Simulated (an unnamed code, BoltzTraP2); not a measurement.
# Band extrema and thermoelectric coefficients of GeI2, part 2 of 3

Aim: where do the bands of GeI2 have their extrema, how heavy are electrons and holes, and what Seebeck coefficient follows?

unnamed code; DFT PBEsol, scalar-relativistic, plane waves, PAW.

So far, gap on the ground-state mesh (eV): step 2 (a first look on a coarse mesh) 1.77; step 3 (relaxation) 1.85; step 4 (tighter thresholds) 1.86. The relaxed cell has a = 4.195, c = 6.908 Å (conventional setting).

The database entry behind the starting cell has ideal inner coordinates that were not refined, so it need not match the best structure at ambient conditions.

### Step 5. Bands over the whole zone

Transport needs the bands over the whole zone. They are solved at fixed density on 18×18×8 points, with empty bands.

input.yaml reads:

```yaml
crystal:
  lattice:
    - [4.1952123203, 0.0, 0.0]
    - [-2.0976061602, 3.6331604437, 0.0]
    - [0.0, 0.0, 6.9076057737]
  atoms:
    - { symbol: Ge, position: [0.0, 0.0, 0.0] }
    - { symbol: I, position: [0.3333333333, 0.6666666667, 0.2506478614] }
    - { symbol: I, position: [0.6666666667, 0.3333333333, 0.7493521386] }
kpoints:
  mp_grid: { grid: [9, 9, 4] }
  band_path:
    path:
      - [[0.0, 0.0, 0.0], [0.5, 0.0, 0.0], [0.33333333, 0.33333333, 0.0], [0.0, 0.0, 0.0], [0.0, 0.0, 0.5], [0.5, 0.0, 0.5], [0.33333333, 0.33333333, 0.5], [0.0, 0.0, 0.5]]
      - [[0.5, 0.0, 0.5], [0.5, 0.0, 0.0]]
      - [[0.33333333, 0.33333333, 0.5], [0.33333333, 0.33333333, 0.0]]
    npoints: 8
hamiltonian:
  xc: pbesol
scf:
  occupations: { method: gaussian, width: 0.01 }
  n_extra_bands: 9
output:
  eigenvalues: true
  boltztrap: { nscf_kmesh: [18, 18, 8] }
checkpoint:
  read: start.run
  write: ck
  compress: false
  write_wavefunctions: false
  write_every: 100000
```

Launch:

```sh
> dft run input.yaml --threads 2 --pin off --max-ram 5120MiB --backend cpu --events-out ev --progress --plain --runs-dir out
```

Numbers of over 12 decimals in the logs are rounded to 6 here.

The log of the run:

```text
Warning: checkpoint.read: basis.xc_grid differs: saved 2, current 1 (points along each axis for each point of the dense box; where the key is left out runs that use forces, runs that use the stress, dielectric runs by a finite field, finite-displacement phonons, runs of phonons.displacement_patterns under a GGA or a meta-GGA, phonons by method: dfpt, dielectric runs by the response, runs on support functions, runs on [...]
[...]
Crystal: 3 atoms, lattice volume = 105.285 Å³
Basis set: ecut = 420 eV, 2033 PW (Γ)
Bands: 33, of which v1, the nominal top of the filled ones, is band 24 counted from 1 (23 counted from 0)
Symmetry: 12 space group operations
[...]
k-points: 43 of 324
[...]
SCF iter   1: F=—  HF=-19119.079335 eV  |F-HF|=—  |Δ(HF+E_count)|=         —  Δρ=9.70e-7  dr2=5.50e-10  ethr=6.36e-7  ⟨swp⟩=3.8  Hψ=10960  notcnv=0
eigensolver tolerance schedule: the retry pair's looser diagonalisation over-reported the residual by 555345.05 of it (diagonalisation noise at an unbounded share of the residual, at the tolerance the schedule requests for it); recorded, not acted on — ethr = c·dr2/N_el stays at c = 1.0e-1
[...]
SCF iter   2: F=—  HF=-19119.079335 eV  |F-HF|=—  |Δ(HF+E_count)|=   1.24e-7  Δρ=4.98e-7  dr2=2.16e-10  ethr=1.14e-12  ⟨swp⟩=6.8  Hψ=6084  notcnv=0
SCF iter   3: F=-19119.079335 eV  HF=-19119.079335 eV  |F-HF|=5.46e-11  |Δ(HF+E_count)|=  5.46e-11  Δρ=3.06e-7  dr2=8.74e-11  ethr=1.00e-12  ⟨swp⟩=1.0  Hψ=3010  notcnv=0
SCF 1 converged in 3 iterations: F = -19119.079335 eV  dr2 = 8.74e-11
[...]
NSCF: frozen V_eff on 75 k-points
[...]
SCF converged after 3 iterations
Free energy (F): -19119.079335 eV
[...]
Internal energy: -19119.079335 eV  (E = F + TS)
E sigma→0 (E₀):  -19119.079335 eV
Fermi energy:    6.758279 eV
[...]
--- Band table (eV; the first three rows and the last of 43) ---
  k-point 0: bands = [... 20 lower, 4.6294, 4.7301, 4.7469, 4.7469, 7.9367, 8.5040, 8.5040, 12.1536, ... 5 higher]
  k-point 1: bands = [... 20 lower, 4.5533, 4.8187, 4.8187, 5.4577, 7.8125, 8.4244, 8.4244, 12.3812, ... 5 higher]
  k-point 2: bands = [... 20 lower, 4.5212, 4.8714, 4.8714, 5.7771, 7.6862, 8.3472, 8.3472, 12.1344, ... 5 higher]
  k-point 42: bands = [... 20 lower, 2.3295, 4.5832, 4.5832, 5.6745, 8.8099, 8.8099, 9.4899, 12.9402, ... 5 higher]
```

Run time: 21 s. Hardware: 2 threads of Arm Neoverse V2, shared host; peak memory 0.63 GiB; 42 s of CPU time.

Electronic bands along the path, in eV, zero at the Fermi level of the run; v1 is the highest filled band, c1 the lowest empty one:

| point | v4 | v3 | v2 | v1 | c1 | c2 | c3 | c4 |
| --- | --- | --- | --- | --- | --- | --- | --- | --- |
| Γ | -2.13 | -2.03 | -2.01 | -2.01 | 1.18 | 1.75 | 1.75 | 5.39 |
| halfway | -3.07 | -2.07 | -1.85 | -1.20 | 1.51 | 2.17 | 2.55 | 4.55 |
| M | -3.55 | -2.96 | -2.03 | -1.62 | 1.54 | 2.33 | 3.52 | 3.66 |
| halfway | -3.92 | -2.87 | -2.73 | -1.52 | 2.49 | 2.49 | 3.46 | 4.37 |
| K | -4.17 | -2.99 | -2.99 | -1.69 | 3.14 | 3.14 | 3.37 | 5.46 |
| halfway | -2.81 | -2.66 | -1.98 | -1.15 | 2.08 | 2.21 | 2.50 | 5.11 |
| Γ | -2.13 | -2.03 | -2.01 | -2.01 | 1.18 | 1.75 | 1.75 | 5.39 |
| halfway | -2.21 | -1.94 | -1.94 | -1.30 | 1.05 | 1.67 | 1.67 | 5.62 |
| A | -2.24 | -1.89 | -1.89 | -0.98 | 0.93 | 1.59 | 1.59 | 5.38 |
| halfway | -2.95 | -2.87 | -2.06 | -1.38 | 1.94 | 2.33 | 2.79 | 4.62 |
| L | -3.35 | -2.59 | -2.31 | -2.07 | 2.07 | 2.19 | 2.77 | 4.08 |
| halfway | -3.81 | -2.31 | -2.22 | -1.48 | 2.16 | 2.25 | 2.61 | 4.76 |
| H | -4.43 | -2.17 | -2.17 | -1.08 | 2.05 | 2.05 | 2.73 | 6.18 |
| halfway | -3.22 | -2.47 | -2.45 | -1.06 | 1.78 | 2.71 | 2.80 | 4.77 |
| A | -2.24 | -1.89 | -1.89 | -0.98 | 0.93 | 1.59 | 1.59 | 5.38 |
| jump to L | -3.35 | -2.59 | -2.31 | -2.07 | 2.07 | 2.19 | 2.77 | 4.08 |
| halfway | -3.48 | -2.57 | -2.17 | -2.00 | 1.84 | 2.55 | 2.75 | 3.94 |
| M | -3.55 | -2.96 | -2.03 | -1.62 | 1.54 | 2.33 | 3.52 | 3.66 |
| jump to H | -4.43 | -2.17 | -2.17 | -1.08 | 2.05 | 2.05 | 2.73 | 6.18 |
| halfway | -4.31 | -2.57 | -2.57 | -1.39 | 2.58 | 2.58 | 3.05 | 5.72 |
| K | -4.17 | -2.99 | -2.99 | -1.69 | 3.14 | 3.14 | 3.37 | 5.46 |

On this path the gap is indirect, 1.85 eV, with the valence top between H and A and the conduction bottom at A. The least direct gap is 1.91 eV.

### Step 6. Locating the extrema

An extremum need not lie on a mesh point. Small steps around each candidate give slope and curvature, and a Newton step moves towards the true extremum.

input.yaml, the sections that differ from step 5:

```yaml
kpoints:
  mp_grid: { grid: [9, 9, 4] }
output:
  eigenvalues: true
  eigenstates:
    kpoints:
      - [0.0, 0.166666667, -0.25]
      - [0.032075015, 0.150629159, -0.25]
      - [0.0, 0.194444444, -0.25]
      - [0.0, 0.166666667, -0.197187045]
      - [0.022680461, 0.174968291, -0.25]
      - [0.022680461, 0.135684581, -0.25]
      - [0.022680461, 0.155326436, -0.212655602]
      - [0.022680461, 0.155326436, -0.287344398]
      - [0.0, 0.186308522, -0.212655602]
      - [0.0, 0.186308522, -0.287344398]
      - [-0.032075015, 0.182704174, -0.25]
      - [0.0, 0.138888889, -0.25]
      - [0.0, 0.166666667, -0.302812955]
      - [-0.022680461, 0.158365042, -0.25]
      - [-0.022680461, 0.197648752, -0.25]
      - [-0.022680461, 0.178006897, -0.287344398]
      - [-0.022680461, 0.178006897, -0.212655602]
      - [0.0, 0.147024812, -0.287344398]
      - [0.0, 0.147024812, -0.212655602]
# crystal, hamiltonian, scf, checkpoint: as in step 5
```

The log of the run:

```text
[...]
Crystal: 3 atoms, lattice volume = 105.285 Å³
Basis set: ecut = 420 eV, 2033 PW (Γ)
Bands: 33, of which v1, the nominal top of the filled ones, is band 24 counted from 1 (23 counted from 0)
Symmetry: 12 space group operations
[...]
k-points: 43 of 324
[...]
SCF iter   3: F=-19119.079335 eV  HF=-19119.079335 eV  |F-HF|=5.46e-11  |Δ(HF+E_count)|=  5.46e-11  Δρ=3.06e-7  dr2=8.74e-11  ethr=1.00e-12  ⟨swp⟩=1.0  Hψ=3010  notcnv=0
SCF 1 converged in 3 iterations: F = -19119.079335 eV  dr2 = 8.74e-11
[...]
SCF converged after 3 iterations
Free energy (F): -19119.079335 eV
[...]
Internal energy: -19119.079335 eV  (E = F + TS)
E sigma→0 (E₀):  -19119.079335 eV
Fermi energy:    6.758279 eV
[...]
--- Band table (eV; the first three rows and the last of 43) ---
  k-point 0: bands = [... 20 lower, 4.6294, 4.7301, 4.7469, 4.7469, 7.9367, 8.5040, 8.5040, 12.1536, ... 5 higher]
  k-point 1: bands = [... 20 lower, 4.5533, 4.8187, 4.8187, 5.4577, 7.8125, 8.4244, 8.4244, 12.3812, ... 5 higher]
  k-point 2: bands = [... 20 lower, 4.5212, 4.8714, 4.8714, 5.7771, 7.6862, 8.3472, 8.3472, 12.1344, ... 5 higher]
  k-point 42: bands = [... 20 lower, 2.3295, 4.5832, 4.5832, 5.6745, 8.8099, 8.8099, 9.4899, 12.9402, ... 5 higher]
```

It took 4.6 s on 2 threads; peak memory 0.41 GiB; 9 s of CPU time.

### Step 7. Locating the extrema

input.yaml, the sections that differ from step 6:

```yaml
output:
  eigenvalues: true
  eigenstates:
    kpoints:
      - [0.0, 0.153928374, -0.289045328]
      - [0.010691672, 0.148582538, -0.289045328]
      - [0.0, 0.163187633, -0.289045328]
      - [0.0, 0.153928374, -0.27144101]
      - [0.007560154, 0.156695582, -0.289045328]
      - [0.007560154, 0.143601012, -0.289045328]
      - [0.007560154, 0.150148297, -0.276597195]
      - [0.007560154, 0.150148297, -0.301493461]
      - [0.0, 0.160475659, -0.276597195]
      - [0.0, 0.160475659, -0.301493461]
      - [-0.010691672, 0.15927421, -0.289045328]
      - [0.0, 0.144669115, -0.289045328]
      - [0.0, 0.153928374, -0.306649647]
      - [-0.007560154, 0.151161166, -0.289045328]
      - [-0.007560154, 0.164255736, -0.289045328]
      - [-0.007560154, 0.157708451, -0.301493461]
      - [-0.007560154, 0.157708451, -0.276597195]
      - [0.0, 0.147381089, -0.301493461]
      - [0.0, 0.147381089, -0.276597195]
# crystal, kpoints, hamiltonian, scf, checkpoint: as in step 6
```

The log of the run:

```text
[...]
Crystal: 3 atoms, lattice volume = 105.285 Å³
Basis set: ecut = 420 eV, 2033 PW (Γ)
Bands: 33, of which v1, the nominal top of the filled ones, is band 24 counted from 1 (23 counted from 0)
Symmetry: 12 space group operations
[...]
k-points: 43 of 324
[...]
--- Band table (eV; the first three rows and the last of 43) ---
  k-point 0: bands = [... 20 lower, 4.6294, 4.7301, 4.7469, 4.7469, 7.9367, 8.5040, 8.5040, 12.1536, ... 5 higher]
  k-point 1: bands = [... 20 lower, 4.5533, 4.8187, 4.8187, 5.4577, 7.8125, 8.4244, 8.4244, 12.3812, ... 5 higher]
  k-point 2: bands = [... 20 lower, 4.5212, 4.8714, 4.8714, 5.7771, 7.6862, 8.3472, 8.3472, 12.1344, ... 5 higher]
  k-point 42: bands = [... 20 lower, 2.3295, 4.5832, 4.5832, 5.6745, 8.8099, 8.8099, 9.4899, 12.9402, ... 5 higher]
[key lines of the parts left out:]
SCF converged after 3 iterations
Free energy (F): -19119.079335 eV
Fermi energy:    6.758279 eV
```

Run time: 4.5 s. Hardware: 2 threads; peak memory 0.41 GiB; 8.8 s of CPU time.

### Step 8. Curvature at the band edges

The curvature is taken from levels at small steps around each extremum, in 13 directions and at two step lengths.

input.yaml, the sections that differ from step 7:

```yaml
output:
  eigenvalues: true
  eigenstates:
    kpoints:
      - [0.0, 0.0, -0.5]
      - [0.00534151, -0.002670755, -0.5]
      - [0.0, 0.004625884, -0.5]
      - [0.0, 0.0, -0.491204963]
      - [0.003777018, 0.001382485, -0.5]
      - [0.003777018, -0.005159503, -0.5]
      - [0.003777018, -0.001888509, -0.49378097]
      - [0.003777018, -0.001888509, -0.50621903]
      [... 204 more points cut here ...]
# crystal, kpoints, hamiltonian, scf, checkpoint: as in step 7
```

The log of the run:

```text
[...]
Crystal: 3 atoms, lattice volume = 105.285 Å³
Basis set: ecut = 420 eV, 2033 PW (Γ)
Bands: 33, of which v1, the nominal top of the filled ones, is band 24 counted from 1 (23 counted from 0)
Symmetry: 12 space group operations
[...]
k-points: 43 of 324
[...]
SCF iter   3: F=-19119.079335 eV  HF=-19119.079335 eV  |F-HF|=5.46e-11  |Δ(HF+E_count)|=  5.46e-11  Δρ=3.06e-7  dr2=8.74e-11  ethr=1.00e-12  ⟨swp⟩=1.0  Hψ=3010  notcnv=0
SCF 1 converged in 3 iterations: F = -19119.079335 eV  dr2 = 8.74e-11
[...]
SCF converged after 3 iterations
Free energy (F): -19119.079335 eV
[...]
Internal energy: -19119.079335 eV  (E = F + TS)
E sigma→0 (E₀):  -19119.079335 eV
Fermi energy:    6.758279 eV
[...]
--- Band table (eV; the first three rows and the last of 43) ---
  k-point 0: bands = [... 20 lower, 4.6294, 4.7301, 4.7469, 4.7469, 7.9367, 8.5040, 8.5040, 12.1536, ... 5 higher]
  k-point 1: bands = [... 20 lower, 4.5533, 4.8187, 4.8187, 5.4577, 7.8125, 8.4244, 8.4244, 12.3812, ... 5 higher]
  k-point 2: bands = [... 20 lower, 4.5212, 4.8714, 4.8714, 5.7771, 7.6862, 8.3472, 8.3472, 12.1344, ... 5 higher]
  k-point 42: bands = [... 20 lower, 2.3295, 4.5832, 4.5832, 5.6745, 8.8099, 8.8099, 9.4899, 12.9402, ... 5 higher]
```

The job ended after 16 s (2 threads; peak memory 0.57 GiB; 33 s of CPU time).

This step gave:

```yaml
gap: 1.830 eV
least_direct_gap_at_the_extrema: 1.909 eV
```

Principal masses from central differences at 0.008 and 0.03 1/Å; none where several bands meet, where no mass tensor could be fitted or where the gap at the point is too small for a parabola. Band extrema:

| band | point | k1 | k2 | k3 | valleys in the zone | degeneracy | E - E_VBM (eV) | direct gap there (eV) | m1 (m_e) | m2 (m_e) | m3 (m_e) | DOS mass of one valley (m_e) | conductivity mass (m_e) | non-parabolicity (1/eV) |
| --- | --- | --- | --- | --- | --- | --- | --- | --- | --- | --- | --- | --- | --- | --- |
| conduction | A | 0 | 0 | -0.5 | 1 | 1 | 1.83 | 1.909 | 0.192 | 0.192 | 1.24 | 0.357 | 0.267 | - |
| conduction | M | 0 | -0.5 | 0 | 3 | 1 | 2.444 | 3.165 | 0.18 | 0.508 | 3.19 | 0.663 | 0.383 | - |
| valence | (0,0.15,-0.3) | 0 | 0.1483 | -0.3034 | 6 | 1 | 0 | 2.24 | 0.326 | 1.44 | 6.56 | 1.45 | 0.766 | - |
| valence | H | 0.3333 | 0.3333 | -0.5 | 2 | 1 | -0.1817 | 3.135 | 0.507 | 1.22 | 1.22 | 0.912 | 0.832 | - |

Cartesian directions of the cell. Directional masses, by row:

| band | point | branch from the edge | offset from the edge (eV) | m along 100 (m_e) | m along 010 (m_e) | m along 001 (m_e) | m along 110 (m_e) | m along 101 (m_e) | m along 011 (m_e) | m along 111 (m_e) |
| --- | --- | --- | --- | --- | --- | --- | --- | --- | --- | --- |
| conduction | A | 1 | 0 | 0.192 | 0.192 | 1.24 | 0.192 | 0.332 | 0.332 | 0.267 |
| conduction | M | 1 | 0 | 0.18 | 2.6 | 0.527 | 0.336 | 0.268 | 1.25 | 0.419 |
| valence | (0,0.15,-0.3) | 1 | 0 | 1.4 | 0.443 | 1.03 | 0.688 | 1.21 | 3.26 | 2.31 |
| valence | H | 1 | 0 | 1.22 | 1.22 | 0.504 | 1.22 | 0.719 | 0.721 | 0.831 |

The refined gap is 1.830 eV, 26 meV under the value on the ground-state mesh, which misses an extremum. Spin–orbit coupling is left out, and with these heavy atoms it can move the edges and change the masses.

(Continued in part 3 of 3.)

[Launcher and loader lines and one remark on files are left out of these logs.]

[Logs are printed without paths, hosts, clocks, repeated set-up lines and the standing remarks that a program may print on its own settings, such as how far it seeks lower states.]

[Hosts, paths, dates, database ids (printed as entryN), source tags and the programs' standing remarks are cut or masked in the printed files.]
